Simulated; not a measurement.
**CsGeCl3 (R3m): band gap by G0W0 on PBE**

How far does one-shot GW move the PBE gap of CsGeCl3 (R3m)?

Main program and level: unnamed code; PBE, then G0W0 on it, plane waves, PAW.

## (1) The starting structure

Symmetry: R3m, No. 160, trigonal system. Conventional cell: a = 7.694 Å, b = 7.694 Å, c = 9.535 Å, α = 90.00°, β = 90.00°, γ = 120.00°. Nearest to Cs lie 12 Cl at 3.86 to 3.90 Å. Nearest to Ge lie 3 Cl at 2.37 Å. Nearest to Cl lie 2 Ge at 2.37 to 3.10 Å and 4 Cs at 3.86 to 3.90 Å. Farther neighbours and most contacts between anions are not listed.

The cell and positions are those that the Materials Project relaxed with its own functionals (PBE, PBE+U or r2SCAN), kept fixed. At the settings of the band run the largest force is still 0.31 eV/Å. Spin-orbit coupling is left out unless a step names it. The default PAW set here is soft_2. Its files were made with PBE.

## (2) Bands along the symmetry lines

Levels along a band path and on the mesh show where this functional puts the band edges.

This step: DFT, PBE, plane waves, PAW.

The input, input.yaml:

```yaml
crystal:
  lattice:
    - [3.8468163907, 2.2209604787, 3.1783005336]
    - [-3.8468163907, 2.2209604787, 3.1783005336]
    - [0.0, -4.4419209574, 3.1783005336]
  atoms:
    - { symbol: Cs, position: [0.99840335, 0.99840335, 0.99840335] }
    - { symbol: Ge, position: [0.51553315, 0.51553315, 0.51553315] }
    - { symbol: Cl, position: [0.49671267, 0.49671267, 0.94863817] }
    - { symbol: Cl, position: [0.49671267, 0.94863817, 0.49671267] }
    - { symbol: Cl, position: [0.94863817, 0.49671267, 0.49671267] }
kpoints:
  mp_grid: { grid: [4, 4, 4] }
  band_path:
    path:
      - [[0.0, 0.0, 0.0], [0.5, 0.5, 0.5], [0.5077962408517, 0.4922037591483, 0.5]]
      - [[0.4999999999992, -0.4922037591481, 0.4922037591489], [0.4999999999999, 4.130106210979e-13, -2.950515299888e-13], [0.0, 0.0, 0.0], [0.4961018795736, -0.4961018795736, -2.705948503181e-18]]
      - [[0.5038981204254, 1.235427315498e-13, 0.4961018795745], [0.4999999999996, 1.18029770102e-13, 0.5000000000003], [0.0, 0.0, 0.0]]
    npoints: 10
hamiltonian:
  xc: pbe
scf:
  occupations: { method: fermi_dirac, width: 0.02 }
  n_extra_bands: 5
output:
  forces: true
  stress: true
  eigenvalues: true
  write_density: true
  write_potential: true
  elf: true
  volumetric_format: npy
```

Started as:

```bash
$ dft run input.yaml --threads 3 --pin off --max-ram 64512MiB --backend cuda --events-out ev --progress --plain --runs-dir out --devices 1 --max-vram 24GiB  # rebuilt from the run's record
```

Numbers of over 12 decimals in the logs are rounded to 6 here.

The log of the run:

```text
scf.n_extra_bands = 5 over 22 filled bands (N_el = 44.0): the run solves 27 bands
GPUs: using 1 of 1 available (devices: 1).
Engine: dft, x86_64-unknown-linux-gnu
Pseudopotentials: kind: paw
Pseudopotential: Cs, paw, valence charge 9, recommended cutoff 420 eV (normal), Cs.paw
Pseudopotential: Ge, paw, valence charge 14, recommended cutoff 420 eV (normal), Ge.paw
Pseudopotential: Cl, paw, valence charge 7, recommended cutoff 420 eV (normal), Cl.paw
Functional definition: PBE
  parameter kappa = 0.804
  parameter beta = 0.066725
  exchange = pbe_x(kappa = kappa, mu = beta*pi^2/3)
  correlation = pbe_c(beta = beta)
device memory: the entry about to start is reckoned to put 1.5 GiB on a device that reports 73.6 GiB free (of which the cap on the GPU budget leaves the run 24.0 GiB)
GPU FFT provider: cuFFT
GPU libraries: cuBLAS 13.8.2, cuFFT 12.4.0, cuSOLVER 12.3.4
Crystal: 5 atoms, lattice volume = 162.925 Å³
Basis set: ecut = 420 eV, 3179 PW (Γ), exchange–correlation on 80×80×80 points (8 copies of the dense FFT grid, shifted against one another)
Bands: 27, of which v1, the nominal top of the filled ones, is band 22 counted from 1 (21 counted from 0)
Symmetry: 6 space group operations
Space group: R3m (ITA 160), of the structure as read, at distance tolerance 5.5e-5 Å
k-points: 13 of 64 (time reversal used)
Non-local potential: Cs, projectors of the file, l = 0: 3, l = 1: 2, l = 2: 2, l = 3: 2
Non-local potential: Ge, projectors of the file, l = 0: 2, l = 1: 2, l = 2: 3, l = 3: 1
Non-local potential: Cl, projectors of the file, l = 0: 2, l = 1: 2, l = 2: 2
PAW form: soft (Blöchl's): semilocal exchange-correlation on the pseudo side does not see the compensation charge
PAW one-centre angular grid: Cs, 194 points (default); XC on 64 Gauss nodes
PAW one-centre angular grid: Ge, 590 points (default); XC on 64 Gauss nodes
PAW one-centre angular grid: Cl, 110 points (default); XC on 64 Gauss nodes
Initial density: superposition of atomic densities (neutral atoms: chi_scale 0, normalization atom), corrected by the library's trained network
Initial wavefunctions: pseudopotential atomic-orbital guess
GPU buffer pool allocated for 64000 grid points (all kernels)
GPU transforms: local potential and band sums: pruned to the plane-wave sphere, on 40×40×40
Functional: x = pbe(κ = 0.804, μ = 0.219515), c = pbe(β = 0.066725)
SCF iter   1: F=—  HF=-13211.044054 eV  |F-HF|=—  |Δ(HF+E_count)|=         —  Δρ=8.84e-4  dr2=1.65e-3  ethr=1.77e-3  ⟨swp⟩=8.2  Hψ=1722  notcnv=0
preconditioner: auto → Resta (q_TF=auto, 2.193 Å⁻¹)  ε∞=3.2  [insulator: Δε(μ)=2.110 eV  Ē_g=10.989 eV  σ=0.020 eV  W_gap=1.00  n_scr=26 (ndim 8)  ℏωp=16.5 eV  f_vac=0.066  D(μ)=0.00/eV (n_scr^D=0)  ε∞_Penn≈3.2]
SCF iter   2: F=—  HF=-13211.044298 eV  |F-HF|=—  |Δ(HF+E_count)|=   2.45e-4  Δρ=4.05e-4  dr2=2.06e-4  ethr=3.76e-6  ⟨swp⟩=3.4  Hψ=904  notcnv=0  defer=13
SCF iter   3: F=—  HF=-13211.044403 eV  |F-HF|=—  |Δ(HF+E_count)|=   1.04e-4  Δρ=1.39e-4  dr2=2.46e-5  ethr=4.68e-7  ⟨swp⟩=2.0  Hψ=520  notcnv=0  defer=13
SCF iter   4: F=—  HF=-13211.044429 eV  |F-HF|=—  |Δ(HF+E_count)|=   2.66e-5  Δρ=3.07e-5  dr2=1.76e-6  ethr=5.59e-8  ⟨swp⟩=2.0  Hψ=624  notcnv=0  defer=13
SCF iter   5: F=—  HF=-13211.044432 eV  |F-HF|=—  |Δ(HF+E_count)|=   2.69e-6  Δρ=1.15e-5  dr2=2.53e-7  ethr=3.99e-9  ⟨swp⟩=2.0  Hψ=624  notcnv=0  defer=13
SCF iter   6: F=-13211.044432 eV  HF=-13211.044432 eV  |F-HF|=3.43e-8  |Δ(HF+E_count)|=   3.43e-7  Δρ=3.77e-6  dr2=2.23e-8  ethr=2.27e-10  ⟨swp⟩=13.2  Hψ=3132  notcnv=0
SCF 1 converged in 6 iterations: F = -13211.044432 eV  dr2 = 2.23e-8
  greatest PAW one-centre occupation: 0.999 electrons in one spin orbital (limit 2), on the Ge atom at site 1 (counted from 0), in its partial waves of l = 2
device memory: the entry about to start is reckoned to put 4.0 GiB on a device that reports 74.3 GiB free (of which the cap on the GPU budget leaves the run 24.0 GiB)
NSCF: frozen V_eff on 73 k-points, pencils in batches of 32, up to order 120
SCF converged after 6 iterations
Free energy (F): -13211.044432 eV
Harris-Foulkes:  -13211.044432 eV  (|F-HF|=3.43e-8)
Internal energy: -13211.044432 eV  (E = F + TS)
E sigma→0 (E₀):  -13211.044432 eV
Fermi energy:    4.838412 eV
--- Per-component energies (eV) ---
  E_band       = -332.111894
  E_kinetic    = 734.725492
  E_local      = -4205.349591  (includes V_loc(G=0)·N_el)
  E_nonlocal   = 529.070299
  E_hartree    = 1739.551977
  E_xc         = -571.437793
  E_vxc        = -556.888037  (∫ρ·V_xc dr)
  E_paw        = -9058.189715  (= ΣΔE_a)
  E_vpaw       = -312.771002  (= ΣTr[D̂ρ^β])
  E_aug_tail   = 0.000586  (compensation charges beyond the density's cutoff)
  E_ewald      = -2379.415687
  E_smearing   = -0.000000  (= −TS)
  E_closure    = 0.000000  (closes the sum)
  Σ components = -13211.044432   (vs F -13211.044432, Δ=0.00e0)
--- Forces (eV/Å), atoms counted from 1 ---
  atom   1  Cs     0.00000000    -0.00000000     0.00629492
  atom   2  Ge     0.00000000     0.00000000    -0.31296543
  atom   3  Cl    -0.00000000    -0.19679642     0.10222910
  atom   4  Cl    -0.17043070     0.09839821     0.10222910
  atom   5  Cl     0.17043070     0.09839821     0.10222910
  max |Σ_I F_I| component: 1.68e-5 eV/Å
--- Stress (GPa, compression-positive) ---
        1.134632      -0.000000      -0.000000
       -0.000000       1.134632       0.000000
        0.000000       0.000000       0.996418
  P = ⅓ Tr σ = 1.0886 GPa (10.886 kbar)
--- Band table (eV; the first three rows and the last of 13) ---
  k-point 0: bands = [... 18 lower, 1.1262, 1.2266, 1.2266, 1.4335, 7.3752, 8.1260, 8.1260, 8.7596, ... 1 higher]
  k-point 1: bands = [... 18 lower, 1.0499, 1.1152, 1.1863, 1.6920, 7.8568, 8.1524, 8.5123, 8.6132, ... 1 higher]
  k-point 2: bands = [... 18 lower, 0.9986, 1.1019, 1.1234, 2.2043, 6.7022, 8.6094, 9.0013, 9.0695, ... 1 higher]
  k-point 12: bands = [... 18 lower, 1.4860, 1.4860, 1.5475, 3.7940, 5.8986, 5.8986, 5.9308, 9.1730, ... 1 higher]
```

Run time: 4.2 s. Hardware: 1 × NVIDIA H100 80GB HBM3 (shared by 3 runs) with 3 threads of AMD EPYC 7R13 (Zen 3), shared host; peak memory 1 GiB; 4.1 s of CPU time.

This step gave:

```
pressure             : 1.089 GPa
filled bands         : 22
gap                  : 2.104 eV
valence top at       : T
conduction bottom at : H_2
least direct gap     : 2.105 eV
```

Over mesh and path the gap is 2.104 eV, from k = (0.500, 0.500, 0.500) to k = (0.508, 0.492, 0.500), and equal within 1 meV to the least direct gap at k = (0.500, 0.500, 0.500).

Electronic bands along the path, in eV, zero at the top of the highest nominally filled band:

| point | band 19 | band 20 | band 21 | band 22 | band 23 | band 24 | band 25 | band 26 |
| --- | --- | --- | --- | --- | --- | --- | --- | --- |
| Γ | -2.67 | -2.57 | -2.57 | -2.36 | 3.58 | 4.33 | 4.33 | 4.97 |
| halfway | -2.51 | -2.51 | -2.47 | -1.66 | 3.76 | 3.76 | 3.93 | 4.87 |
| T | -2.31 | -2.31 | -2.25 | 0.00 | 2.10 | 2.10 | 2.14 | 5.38 |
| halfway | -2.31 | -2.31 | -2.25 | 0.00 | 2.10 | 2.10 | 2.14 | 5.38 |
| H2 | -2.31 | -2.31 | -2.25 | 0.00 | 2.10 | 2.11 | 2.14 | 5.38 |
| jump to H0 | -2.31 | -2.31 | -2.25 | 0.00 | 2.10 | 2.11 | 2.14 | 5.38 |
| halfway | -2.64 | -2.53 | -2.42 | -1.04 | 2.51 | 3.68 | 3.85 | 5.34 |
| L | -2.80 | -2.69 | -2.67 | -1.59 | 2.91 | 4.82 | 5.21 | 5.28 |
| halfway | -2.74 | -2.68 | -2.61 | -2.10 | 4.06 | 4.36 | 4.72 | 4.82 |
| Γ | -2.67 | -2.57 | -2.57 | -2.36 | 3.58 | 4.33 | 4.33 | 4.97 |
| halfway | -2.87 | -2.64 | -2.57 | -1.80 | 3.97 | 4.14 | 4.77 | 5.08 |
| S0 | -2.75 | -2.73 | -2.28 | -0.75 | 2.48 | 2.56 | 4.97 | 5.57 |
| jump to S2 | -2.75 | -2.73 | -2.28 | -0.75 | 2.48 | 2.56 | 4.97 | 5.57 |
| halfway | -2.75 | -2.73 | -2.28 | -0.75 | 2.48 | 2.56 | 4.97 | 5.57 |
| F | -2.75 | -2.73 | -2.28 | -0.75 | 2.48 | 2.56 | 4.97 | 5.57 |
| halfway | -2.74 | -2.64 | -2.48 | -1.86 | 4.01 | 4.05 | 4.60 | 5.08 |
| Γ | -2.67 | -2.57 | -2.57 | -2.36 | 3.58 | 4.33 | 4.33 | 4.97 |

Valence density in the ab plane of the conventional cell at fractional z = 0.314, with atoms of Cs and Cl within 0.2 Å of it. It is the smooth field of the valence electrons, not physical close to the nuclei.

Ten even steps from '_' (0.0 e/Å³) to '@' (1.7 e/Å³), each cell a mean:
```
______..::--::..__________..----..________
____..==##%%++::______..--**%%**--..______
__..++%%##@@**::______--##%%%%%%--________
__--%%==--@@++..____::**%%..####::________
..++@@**%%##::..__..--%%%%##@@==..________
..++%%@@**--..____..--##@@%%==..__________
..--==--::..______..::--==::..____________
__......____________......________________
____________..____________________________
________..::::..________________..________
______::==++==..__________..::----::______
____--##@@@@**::________..==++**++--..____
__::####==@@**..______..==++==++**--..____
..++@@==++%%--________--**--..==++::______
..++@@@@%%==..______..++++----**==..______
..==****--..________::++**++**==..________
__..::..____________..--++++--..__________
____________________....::..______________
__________________________________________
__________________________________________
__________________________________________
```
Columns run along a (7.7 Å), rows up along b (7.7 Å), edges of the conventional cell, whose origin can differ from the input's. Atoms in or near the plane, at fractional coordinates: Cs at (0.67, 0.33), Cl at (0.18, 0.37), Cl at (0.18, 0.82), Cl at (0.63, 0.82).

Electrostatic potential energy in the ab plane of the conventional cell at fractional z = 0.314, with atoms of Cs and Cl within 0.2 Å of it. With pseudopotentials it is smooth inside the atoms' cores, unlike the true potential.

Ten even steps from '_' (-46 eV) to '@' (8 eV), each cell a mean:
```
@@@@@@@@%%%%%%@@@@@@@@@@@@@@%%%%@@@@@@@@@@
@@@@@@##====**@@@@@@@@@@%%++--++%%@@@@@@@@
@@@@**::__..++@@@@@@@@%%==____::%%@@@@@@@@
@@%%::____..##@@@@@@@@++______==%%@@@@@@@@
@@**..____==%%@@@@@@%%--____::##@@@@@@@@@@
@@**----++%%@@@@@@@@%%==::==##@@@@@@@@@@@@
@@%%##%%@@@@%%%%@@@@@@%%##%%@@@@@@@@@@@@@@
@@@@@@@@@@@@%%@@@@@@@@@@@@@@@@@@@@@@@@@@@@
@@@@@@@@@@@@@@@@@@@@@@@@@@@@@@@@@@@@@@@@@@
@@@@@@@@@@%%@@@@@@@@@@@@@@@@@@%%%%%%@@@@@@
@@@@@@%%##**##@@@@@@@@@@@@%%##****##%%@@@@
@@@@%%==....++@@@@@@@@@@%%**======**%%@@@@
@@%%==______**@@@@@@@@%%++========**%%@@@@
@@##..____--%%@@@@@@%%**==++++====##@@@@@@
@@**..__::##@@@@@@@@%%++==++++==**%%@@@@@@
@@##++**%%@@@@@@@@@@##++======++%%@@@@@@@@
@@@@@@@@@@@@@@@@@@@@%%**++++**%%@@@@@@@@@@
@@@@@@@@@@@@@@@@@@@@%%%%##%%%%@@@@@@@@@@@@
@@@@@@@@@@@@@@@@@@@@@@@@@@@@@@@@@@@@@@@@@@
@@@@@@@@@@@@@@@@@@@@@@@@@@@@@@@@@@@@@@@@@@
@@@@@@@@@@@@@@@@@@@@@@@@@@@@@@@@@@@@@@@@@@
```
Columns run along a (7.7 Å; values clipped at the 3rd and 97th percentile), rows up along b (7.7 Å), edges of the conventional cell, whose origin can differ from the input's. Atoms in or near the plane, at fractional coordinates: Cs at (0.67, 0.33), Cl at (0.18, 0.37), Cl at (0.18, 0.82), Cl at (0.63, 0.82).

## (3) One-shot GW

G0W0 replaces the xc potential by a self-energy built once from the orbitals of the start. Levels are corrected in the window of bands that the input names, at points of the mesh.

This step: G0W0 on PBE, plane waves, PAW.

input.yaml, the sections that differ from step 2:

```yaml
kpoints:
  mp_grid: { grid: [4, 4, 4] }
scf:
  occupations: { method: fixed }
gw:
  n_empty_bands: 968
  ecut_chi: 190.0
  qp_bands: [v2, c2]
  qp_kpoints: band_edges
  screening: { model: contour_deformation }
# crystal, hamiltonian: as in step 2
# output: removed
```

The log of the run:

```text
GPUs: using 1 of 1 available (devices: 1).
[...]
GPU FFT provider: cuFFT
GPU libraries: cuBLAS 13.8.2, cuFFT 12.4.0, cuSOLVER 12.3.4
Crystal: 5 atoms, lattice volume = 162.925 Å³
Basis set: ecut = 420 eV, 3179 PW (Γ)
Bands: 27, of which v1, the nominal top of the filled ones, is band 22 counted from 1 (21 counted from 0)
Symmetry: 6 space group operations
[...]
k-points: 13 of 64 (time reversal used)
[...]
GPU buffer pool allocated for 64000 grid points (all kernels)
[...]
SCF iter   1: F=—  HF=-13211.044367 eV  |F-HF|=—  |Δ(HF+E_count)|=         —  Δρ=8.82e-4  dr2=1.61e-3  ethr=1.77e-3  ⟨swp⟩=5.3  Hψ=1422  notcnv=0  defer=34
[...]
SCF iter   6: F=-13211.044462 eV  HF=-13211.044462 eV  |F-HF|=3.43e-8  |Δ(HF+E_count)|=   4.06e-7  Δρ=3.65e-6  dr2=2.36e-8  ethr=2.27e-10  ⟨swp⟩=9.4  Hψ=1460  notcnv=0
SCF 1 converged in 6 iterations: F = -13211.044462 eV  dr2 = 2.36e-8
[...]
NSCF: frozen V_eff on 13 k-points, pencils in batches of 32, up to order 108
the band table was solved once the SCF had ended and its energy, with any forces and stress, was formed, with the checks that follow a solve (1625 applications of the Hamiltonian). They found nothing against the state; the energy, forces and stress were not computed again (output.eigenvalues in the input reference)
[...]
NSCF: frozen V_eff on 13 k-points
G₀W₀ screening: q 1/13
[... further progress lines ...]
[...]
SCF converged after 6 iterations
Free energy (F): -13211.044462 eV
[...]
Internal energy: -13211.044462 eV  (E = F + TS)
E sigma→0 (E₀):  -13211.044462 eV
Fermi energy:    3.794029 eV
[...]
--- Band table (eV; the first three rows and the last of 13) ---
  k-point 0: bands = [... 18 lower, 1.1262, 1.2266, 1.2266, 1.4335, 7.3752, 8.1260, 8.1260, 8.7596, ... 1 higher]
  k-point 1: bands = [... 18 lower, 1.0499, 1.1152, 1.1863, 1.6920, 7.8568, 8.1525, 8.5123, 8.6132, ... 1 higher]
  k-point 2: bands = [... 18 lower, 0.9986, 1.1019, 1.1234, 2.2043, 6.7022, 8.6095, 9.0014, 9.0695, ... 1 higher]
  k-point 12: bands = [... 18 lower, 1.4860, 1.4860, 1.5475, 3.7940, 5.8986, 5.8986, 5.9308, 9.1730, ... 1 higher]
--- G₀W₀: contour deformation, 7 samples at zero and on the imaginary axis and 2 off it, 64 q-points, 968 empty bands' worth ---
  eigenvalues of the whole cell's RPA ε∞ on this k-mesh (on a slab, of 1 + 4πα/V) = 3.6956, 3.8179, 3.8179; static W/v taken at q = 0 is 0.264795
  bands read: the sum over 990 bands ends inside a degenerate multiplet in 1 slot, whose members it reads at an even weight; the widest, k=0: bands 990 to 991 (counted from 1) at 1/2 each
  gw.qp_kpoints: band_edges: 6 of 13 stored k-points solved, in 1 pass; an edge of the gap read off the rows below is read off those points alone
    valence top: of the k-points left out ik 4 came nearest to being solved in a further pass, in band 22 (counted from 1, as in the quasiparticle table): it holds the edge there only if its correction is more favourable than any solved in that band by at least 1.284 eV; those differ by 0.317 eV
    conduction bottom: of the k-points left out ik 4 came nearest to being solved in a further pass, in band 23 (counted from 1, as in the quasiparticle table): it holds the edge there only if its correction is more favourable than any solved in that band by at least 0.466 eV; those differ by 0.200 eV
    ik  band        ε_KS         Σx   Σc(E_QP)       V_xc       Z   E_QP_lin       E_QP  E_QP is
     0    21      1.2266   -20.8286     2.8725   -16.5183  0.7430    -0.2725    -0.2112  root
     0    22      1.4335   -20.1553     2.6011   -16.2180  0.7400     0.0401     0.0973  root
     0    23      7.3752    -4.1007    -3.4391    -7.8690  0.8310     7.7061     7.7044  root
     0    24      8.1260    -3.6941    -3.3724    -7.5459  0.8319     8.6090     8.6054  root
     6    21      1.5104   -21.0242     2.8988   -16.6714  0.7440    -0.0050     0.0565  root
     6    22      3.0438   -18.8305     1.1414   -16.6140  0.7637     1.9454     1.9686  root
     6    23      6.2732    -8.4932    -3.7116   -12.7337  0.7884     6.8070     6.8021  root
     6    24      6.3520    -8.3873    -3.7189   -12.6165  0.7844     6.8668     6.8622  root
     8    21      1.3917   -20.8525     2.9367   -16.4506  0.7430    -0.1372    -0.0734  root
     8    22      2.7407   -18.3668     1.2013   -16.0897  0.7618     1.6400     1.6648  root
     8    23      6.2952    -8.4521    -3.6988   -12.6644  0.7866     6.8132     6.8086  root
     8    24      7.4040    -8.6812    -3.9832   -13.2212  0.7724     7.9679     7.9607  root
    10    21      1.5189   -21.0470     2.8998   -16.6931  0.7440     0.0035     0.0648  root
    10    22      3.2776   -18.3990     0.9437   -16.4141  0.7667     2.2161     2.2364  root
    10    23      6.0884    -8.3940    -3.6519   -12.5562  0.7906     6.6031     6.5987  root
    10    24      6.1242    -8.1477    -3.6390   -12.2716  0.7881     6.6130     6.6091  root
    11    21      1.3836   -20.8423     2.9407   -16.4361  0.7428    -0.1459    -0.0818  root
    11    22      2.7712   -18.4676     1.2104   -16.1798  0.7618     1.6690     1.6938  root
    11    23      6.2980    -8.4582    -3.6985   -12.6709  0.7866     6.8167     6.8121  root
    11    24      7.4403    -8.8519    -3.9899   -13.4113  0.7724     8.0173     8.0098  root
    12    21      1.5475   -21.0914     2.8980   -16.7392  0.7442     0.0322     0.0933  root
    12    22      3.7940   -18.3348     0.7225   -16.5928  0.7703     2.7571     2.7746  root
    12    23      5.8986    -7.8371    -3.5749   -11.8750  0.7918     6.3650     6.3616  root
    12    24      5.8986    -7.8371    -3.5749   -11.8750  0.7918     6.3650     6.3616  root
```

Wall time 45 s (1 × NVIDIA H100 80GB HBM3 (shared by 3 runs) with 3 threads); peak memory 4 GiB.

Numbers from this step:

```yaml
bands_summed: 990
rpa_eps_infinity_on_this_mesh_eigenvalues: 3.696, 3.818, 3.818
plane_waves_in_the_screening_matrix: 961
q_points_in_the_mesh: 64
g0w0_gap_over_the_corrected_points: 3.587 eV
k_of_the_valence_top: -0.5, -0.5, -0.5
k_of_the_conduction_bottom: -0.5, -0.5, -0.5
starting_gap_on_the_mesh: 2.105 eV
z_at_the_valence_top: 0.7703
z_at_the_conduction_bottom: 0.7918
least_direct_g0w0_gap_over_the_corrected_points: 3.587 eV
```

Over 6 of 13 irreducible mesh points the G0W0 gap is 3.587 eV, direct, at k = (-0.500, -0.500, -0.500). The PBE gap of this run on the mesh is 2.105 eV. The two states that bound the G0W0 gap lie that far apart at the start, so the correction of the gap is 3.587 − 2.105 = +1.482 eV.

Labels follow the order of the start: v1 is the top filled band, c1 the lowest empty one; levels that stay degenerate share a row, the window can cut a multiplet, doubted levels are not marked in this list, bands outside the window were not corrected, and the list may be a part of the corrected levels. Levels before and after the correction, in eV, zero at the valence-band top of each column:

|  | conduction bottom | valence top |
| --- | --- | --- |
| Kohn-Sham | 2.10 | 0.00 |
| G0W0 | 3.59 | 0.00 |

|  | level | occupation | energy (eV) |
| --- | --- | --- | --- |
| Kohn-Sham | (-0.5 -0.5 -0.5) v2 | 2 | -2.247 |
| Kohn-Sham | (-0.5 -0.5 -0.5) v1 | 2 | 0.000 |
| Kohn-Sham | (-0.5 -0.5 -0.5) c1-c2 | 0 | 2.105 |
| G0W0 | (-0.5 -0.5 -0.5) v2 | 2 | -2.681 |
| G0W0 | (-0.5 -0.5 -0.5) v1 | 2 | 0.000 |
| G0W0 | (-0.5 -0.5 -0.5) c1-c2 | 0 | 3.587 |

The parts of the quasiparticle energy for the two states that bound the G0W0 gap, in eV on the run's own scale (QP = start + Σx + Σc − Vxc, with Σc at the quasiparticle energy):

| edge | k | band | start | Σx | Σc | Vxc | Z | QP |
| --- | --- | --- | --- | --- | --- | --- | --- | --- |
| valence top | (-0.500, -0.500, -0.500) | 22 | 3.794 | −18.335 | 0.723 | −16.593 | 0.770 | 2.775 |
| conduction bottom | (-0.500, -0.500, -0.500) | 23 | 5.899 | −7.837 | −3.575 | −11.875 | 0.792 | 6.362 |

[end of part 1 of 2]

[Paths, hosts, dates, memory and timing lines, banners, echoed tables and standing remarks are left out of the program output.]

[Logs are printed without paths, hosts, clocks, repeated set-up lines and the standing remarks that a program may print on its own settings, such as how far it seeks lower states.]

[Runs of the session that timed out or met a known fault of the program may be left out.]

[Cells called generated may have been cut or substituted from an entry of the Crystallography Open Database or the Materials Project.]

[Hosts, paths, dates, database ids (printed as entryN), source tags and the programs' standing remarks are cut or masked in the printed files.]

[Where an RPA ε∞ is given, it is that of the G0W0 mesh and is not shown converged in it. Names of k-points follow the symmetry that the program found, which can be lower than the space group named. Band edges on a path are those of the sampled points; other points can move an edge, and change direct to indirect where valleys lie close.]

[Hybrid gaps are those of their k-mesh and are not shown converged in it.]
